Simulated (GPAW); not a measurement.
Records of electronic-structure calculations.

### Optical response of LiF (Griceite)

The structure is cubic, space group Fm-3m (No. 225). Conventional cell: a = 4.028 Å, b = 4.028 Å, c = 4.028 Å, α = 90.00°, β = 90.00°, γ = 90.00°. F has 6 Li at 2.01 Å nearest. Nearest to Li lie 6 F at 2.01 Å. Farther neighbours and most contacts between anions are not listed.

| Quantity | Value |
| --- | --- |
| method | DFT, LDA, plane-wave PAW (GPAW data sets), scalar-relativistic, RPA, optical limit (and 1 further level or step) |
| program | GPAW 26.7.0 |
| settings of one run | response mesh 15×15×15, line width 0.15 eV, local field cutoff 50 eV, cutoff 500 eV, RPA kernel |
| cost | 2 runs, 23 s in all on 1 thread of Arm Neoverse V1, shared host (the runs of this entry) |
| notes | In this version of GPAW the matrix elements of the optical limit are incomplete, which can lower ε − 1 by up to a tenth where first-row anions or d states rule, and shift it by more in d metals. Excitons and phonon-assisted transitions are missing; LDA gaps are as a rule too small, which pulls the onset down and ε∞ up. Distinct maxima of Im ε, read by a parabola through the highest points, lie at 10.80 eV (2.5), 11.19 eV (2.5), 12.37 eV (1.6) and 13.78 eV (1.1). |
| electronic dielectric constant ε∞, mean over x, y and z (by symmetry where fewer were run) (RPA) | 1.99 |
| main peak of Im epsilon, first axis | 10.8 eV |

At this level (LDA, RPA) LiF has ε∞ = 1.99 and n = 1.41 at 1550 nm, and Im ε peaks at 10.8 eV. On the mesh the gap is 8.80 eV and the least direct gap 8.80 eV.

[Hosts, paths, dates, database ids (printed as entryN), source tags and the programs' standing remarks are cut or masked in the printed files.]
